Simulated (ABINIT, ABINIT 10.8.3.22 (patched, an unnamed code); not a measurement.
# LiBH4 (F-43m): changed settings of a GW run in ABINIT

Aim: change inputs of a GW run on LiBH4 (F-43m) and see what moves.

Method: PBEsol and many-body steps on it, plane waves, in ABINIT 10.8.3.22 (patched build).

### Step 1. Starting point

Symmetry: F-43m, No. 216, cubic system. The conventional cell has a = 5.711 Å, b = 5.711 Å, c = 5.711 Å, α = 90.00°, β = 90.00°, γ = 90.00°. Nearest to Li lie 12 H at 2.37 Å. B has 4 H at 1.22 Å nearest. H has 1 B at 1.22 Å nearest. Farther neighbours are not listed.

Coordinates:

```cif
data_structure
_symmetry_space_group_name_H-M 'P 1'
_symmetry_Int_Tables_number 1
_cell_length_a 4.0380
_cell_length_b 4.0380
_cell_length_c 4.0380
_cell_angle_alpha 60.000
_cell_angle_beta 60.000
_cell_angle_gamma 60.000
_cell_volume 46.56
loop_
_atom_site_label
_atom_site_type_symbol
_atom_site_fract_x
_atom_site_fract_y
_atom_site_fract_z
_atom_site_occupancy
Li1 Li 0.00000 0.00000 0.00000 1
B2 B 0.50000 0.50000 0.50000 1
H3 H 0.37679 0.37679 0.37679 1
H4 H 0.86964 0.37679 0.37679 1
H5 H 0.37679 0.37679 0.86964 1
H6 H 0.37679 0.86964 0.37679 1
```

The cell and positions are those that the Materials Project relaxed with its own functionals (PBE, PBE+U or r2SCAN), kept fixed.

### Step 2. Screening, 4×4×4 mesh, 61 bands, screening to 141.5 eV

This step: ABINIT 10.8.3.22 (patched build); RPA screening on PBEsol, plane waves, norm-conserving pseudopotentials.

The RPA dielectric matrix is built and inverted for each q.

run.abi reads:

```
acell 3*1.0 Angstrom
rprim 
  0.000000000000 2.855319000000 2.855319000000
  2.855319000000 0.000000000000 2.855319000000
  2.855319000000 2.855319000000 -0.000000000000
ntypat 3
znucl 3 5 1
natom 6
typat 1 2 3 3 3 3
xred 
  0.000000000000 0.000000000000 0.000000000000
  0.500000000000 0.500000000000 0.500000000000
  0.376786667500 0.376786667500 0.376786667500
  0.869639997500 0.376786667500 0.376786667500
  0.376786667500 0.376786667500 0.869639997500
  0.376786667500 0.869639997500 0.376786667500
pp_dirpath "pseudos"
pseudos "Li.upf, B.upf, H.upf"
ecut 34
ngkpt 4 4 4
nshiftk 1
shiftk 0 0 0
kptopt 1
chksymbreak 0
istwfk *1
occopt 1
irdwfk 1
optdriver 3
nband 61
ecuteps 5.2
inclvkb 2
awtr 1
symchi 1
indata_prefix "in"
outdata_prefix "out"
tmpdata_prefix "tmp"
```

Launch:

```bash
$ abinit run.abi > log
```

Log:

```text
.Version 10.8.3.22 of ABINIT. v10.8.2 released Aug 2026.

 Symmetries : space group F-4 3 m (#216); Bravais cF (face-center cubic)
[... echo of the input left out ...]
== DATASET  1 ==================================================================
-   mpi_nproc: 1, omp_nthreads: -1 (-1 if OMP is not activated)

--- !DatasetInfo
iteration_state: {dtset: 1, }
dimensions: {natom: 6, nkpt: 8, mband: 61, nsppol: 1, nspinor: 1, nspden: 1, mpw: 2996, }
cutoff_energies: {ecut:  34.0, pawecutdg:  -1.0, }
electrons: {nelect:   1.00000000E+01, charge:   0.00000000E+00, occopt:   1.00000000E+00, tsmear:   1.00000000E-02, }

 SCREENING: Calculation of the susceptibility and dielectric matrices

 Based on a program developped by R.W. Godby, V. Olevano, G. Onida, and L. Reining.
 Incorporated in ABINIT by V. Olevano, G.-M. Rignanese, and M. Torrent.
.Using double precision arithmetic ; gwpc =  8

[... cell and pseudopotentials left out ...]
--------------------------------------------------------------------------------

 ==== K-mesh for the wavefunctions ====
 Number of points in the irreducible wedge :     8
[... list of points left out ...]
 Together with 24 symmetry operations and time-reversal symmetry
 yields    64 points in the full Brillouin Zone.

 ==== Q-mesh for the screening function ====
 Number of points in the irreducible wedge :     8
[... list of points left out ...]
 Together with 24 symmetry operations and time-reversal symmetry
 yields    64 points in the full Brillouin Zone.

 setmesh: FFT mesh size selected  =    27x   27x   27
          total number of points  =        19683

 vcoul_init : cutoff-mode = AUXILIARY_FUNCTION
 q-points for optical limit:   1
     1)      0.000010    0.000020    0.000030

- screening: taking advantage of time-reversal symmetry
- Maximum band index for partially occupied states nbvw = 5
- Remaining bands to be divided among processors   nbcw = 56
- Number of bands treated by each node ~56

 Number of electrons calculated from density =   10.0000; Expected =   10.0000
 average of density, n =  0.031828
 r_s =    1.9575
 omega_plasma =   17.2092 [eV]

 calculating chi0 at frequencies [eV] :
  1    0.000000E+00    0.000000E+00
  2    0.000000E+00    1.720919E+01

--------------------------------------------------------------------------------
  q-point number  1        q = ( 0.000000, 0.000000, 0.000000) [r.l.u.]
--------------------------------------------------------------------------------
[... chi0 elements left out ...]
 For q-point:  0.000010 0.000020 0.000030
  dielectric constant =   2.8962
  dielectric constant without local fields =   3.2688

  Average fulfillment of the sum rule on Im[epsilon] for q-point    1 :     74.46  [%]
[... wings left out ...]
  q-point number  2        q = ( 0.250000, 0.000000, 0.000000) [r.l.u.]
--------------------------------------------------------------------------------
[... chi0 elements left out ...]
  Average fulfillment of the sum rule on Im[epsilon] for q-point    2 :     85.57  [%]

 [... 6 further q-points ...]
```

Elapsed: 15 s, on 1 MPI rank of Arm Neoverse V2, shared host; peak memory 0.24 GiB.

Numbers from this step:

- ε∞ with local fields, on this mesh, along the program's q direction: 2.896
- the same without local fields: 3.269
- plasma frequency: 17.21 eV
- plane waves in the screening matrix: 169

Local fields lower ε∞ by 11 %. On a Γ-centred mesh this coarse the value itself is usually too large, while a short band sum pulls it down.

### Step 3. Base

The self-energy is evaluated for the states that the input lists, and the levels follow from it, in one-shot runs by the linearised quasiparticle equation.

This step: G0W0 on PBEsol, plane waves, norm-conserving pseudopotentials.

run.abi, as its differences from that of step 2:

```diff
@@ -27,8 +27,17 @@
 irdwfk 1
-optdriver 3
+optdriver 4
 nband 61
+gwcalctyp 0
+ecutsigx 34
+symsigma 1
+nkptgw 2
+kptgw 
+  0.0000000000 0.0000000000 0.0000000000
+  0.5000000000 0.0000000000 0.0000000000
+bdgw 
+  3 9
+  4 8
 ecuteps 5.2
-inclvkb 2
-awtr 1
-symchi 1
+irdscr 1
+ppmodel 1
 indata_prefix "in"
```

Launch:

```bash
$ abinit run.abi > log
```

Log:

```text
.Version 10.8.3.22 of ABINIT. v10.8.2 released Aug 2026.

 Symmetries : space group F-4 3 m (#216); Bravais cF (face-center cubic)
[... echo of the input left out ...]
== DATASET  1 ==================================================================
-   mpi_nproc: 1, omp_nthreads: -1 (-1 if OMP is not activated)

--- !DatasetInfo
iteration_state: {dtset: 1, }
dimensions: {natom: 6, nkpt: 8, mband: 61, nsppol: 1, nspinor: 1, nspden: 1, mpw: 2996, }
cutoff_energies: {ecut:  34.0, pawecutdg:  -1.0, }
electrons: {nelect:   1.00000000E+01, charge:   0.00000000E+00, occopt:   1.00000000E+00, tsmear:   1.00000000E-02, }

 SIGMA: Calculation of the GW corrections

 Based on a program developped by R.W. Godby, V. Olevano, G. Onida, and L. Reining.
 Incorporated in ABINIT by V. Olevano, G.-M. Rignanese, and M. Torrent.
.Using double precision arithmetic ; gwpc =  8

[... cell and pseudopotentials left out ...]
--------------------------------------------------------------------------------

 ==== K-mesh for the wavefunctions ====
 Number of points in the irreducible wedge :     8
[... list of points left out ...]
 Together with 24 symmetry operations and time-reversal symmetry
 yields    64 points in the full Brillouin Zone.

 ==== Q-mesh for screening function ====
 Number of points in the irreducible wedge :     8
[... list of points left out ...]
 Together with 24 symmetry operations and time-reversal symmetry
 yields    64 points in the full Brillouin Zone.

 vcoul_init : cutoff-mode = AUXILIARY_FUNCTION
 q-points for optical limit:   1
     1)      0.000010    0.000020    0.000030
 setmesh: FFT mesh size selected  =    45x   45x   45
          total number of points  =        91125

 Number of electrons calculated from density =   10.0000; Expected =   10.0000
 average of density, n =  0.031828
 r_s =    1.9575
 omega_plasma =   17.2092 [eV]

 === KS Band Gaps ===
  >>>> For spin  1
   Minimum direct gap =   6.2975 [eV], located at k-point      :   0.5000  0.0000  0.0000
   Fundamental gap    =   5.9924 [eV], Top of valence bands at :   0.0000  0.0000  0.0000
                                       Bottom of conduction at :   0.5000  0.0000  0.0000
 SIGMA fundamental parameters:
 PLASMON POLE MODEL  1
 number of plane-waves for SigmaX                 2975
 number of plane-waves for SigmaC and W            169
 number of plane-waves for wavefunctions          2975
 number of bands                                    61
 number of independent spin polarizations            1
 number of spinorial components                      1
 number of k-points in IBZ                           8
 number of q-points in IBZ                           8
 number of symmetry operations                      24
 number of k-points in BZ                           64
 number of q-points in BZ                           64
 number of frequencies for dSigma/dE                 9
 frequency step for dSigma/dE [eV]                0.25
 number of omega for Sigma on real axis              0
 max omega for Sigma on real axis  [eV]           0.00
 zcut for avoiding poles [eV]                     0.10

 EPSILON^-1 parameters (SCR file):
 dimension of the eps^-1 matrix on file            169
 dimension of the eps^-1 matrix used               169
 number of plane-waves for wavefunctions          2975
 number of bands                                    61
 number of q-points in IBZ                           8
 number of frequencies                               2
 number of real frequencies                          1
 number of imag frequencies                          1

 matrix elements of self-energy operator (all in [eV])

 Perturbative Calculation

--- !SelfEnergy_ee
iteration_state: {dtset: 1, }
kpoint     : [   0.000,    0.000,    0.000, ]
spin       : 1
KS_gap     :    7.219
QP_gap     :    9.838
Delta_QP_KS:    2.620
data: !SigmaeeData |
     Band     E0 <VxcDFT>   SigX SigC(E0)      Z dSigC/dE  Sig(E)    E-E0       E
        3  -1.929 -12.774 -16.783   2.201   0.797  -0.254 -14.216  -1.442  -3.371
        4  -1.929 -12.774 -16.783   2.201   0.797  -0.254 -14.216  -1.442  -3.371
        5  -1.929 -12.774 -16.783   2.201   0.797  -0.254 -14.216  -1.442  -3.371
        6   5.290  -9.998  -5.046  -3.518   0.822  -0.217  -8.820   1.178   6.468
        7   6.874  -8.805  -3.908  -3.385   0.834  -0.199  -7.544   1.261   8.134
        8   6.874  -8.805  -3.908  -3.385   0.834  -0.199  -7.544   1.261   8.134
[...]
--- !SelfEnergy_ee
iteration_state: {dtset: 1, }
kpoint     : [   0.500,    0.000,    0.000, ]
spin       : 1
KS_gap     :    6.297
QP_gap     :    8.789
Delta_QP_KS:    2.491
data: !SigmaeeData |
     Band     E0 <VxcDFT>   SigX SigC(E0)      Z dSigC/dE  Sig(E)    E-E0       E
[...]
6   4.063  -8.521  -4.170  -3.134   0.838  -0.193  -7.501   1.019   5.083
        7   6.420  -7.795  -3.007  -3.381   0.841  -0.189  -6.611   1.183   7.604
        8   6.420  -7.795  -3.007  -3.381   0.841  -0.189  -6.611   1.183   7.604

== END DATASET(S) ==============================================================
================================================================================

 -outvars: echo values of variables after computation  --------
           etotal      0.0000000000E+00
            nband          61
             nkpt           8
          spgroup         216
 [... the other variables as echoed above ...]

 Calculation completed.
```

The job ended after 11 s (1 MPI rank; peak memory 0.25 GiB).

Numbers from this step:

```yaml
g0w0_gap_on_the_points_computed: 8.454 eV
starting_gap_on_the_mesh: 5.992 eV
k_of_the_valence_top: 0, 0, 0
k_of_the_conduction_bottom: 0.5, 0, 0
z_at_the_valence_top: 0.797
z_at_the_conduction_bottom: 0.838
least_direct_g0w0_gap_on_the_computed_points: 8.789 eV
```

The gap on the mesh goes from 5.99 eV to 8.45 eV, a correction of +2.46 eV.

(Continued in part 2 of 2.)

[Paths, hosts, dates, memory and timing lines, banners, echoed tables and standing remarks are left out of the program output.]

[Logs are printed without paths, hosts, clocks, repeated set-up lines and the standing remarks that a program may print on its own settings, such as how far it seeks lower states.]

[Runs of the session that timed out or met a known fault of the program may be left out.]

[Hosts, paths, dates, database ids (printed as entryN), source tags and the programs' standing remarks are cut or masked in the printed files.]

[G0W0 gaps are taken among the corrected bands and points alone; a level outside them can change the order at an edge.]

[Where the unnamed code stands beside ABINIT at settings called matched, ABINIT's density can come from a denser mesh and the files from another edition; pairs whose starting gaps differed by over 0.03 eV were left out, so agreement reads better than it is.]
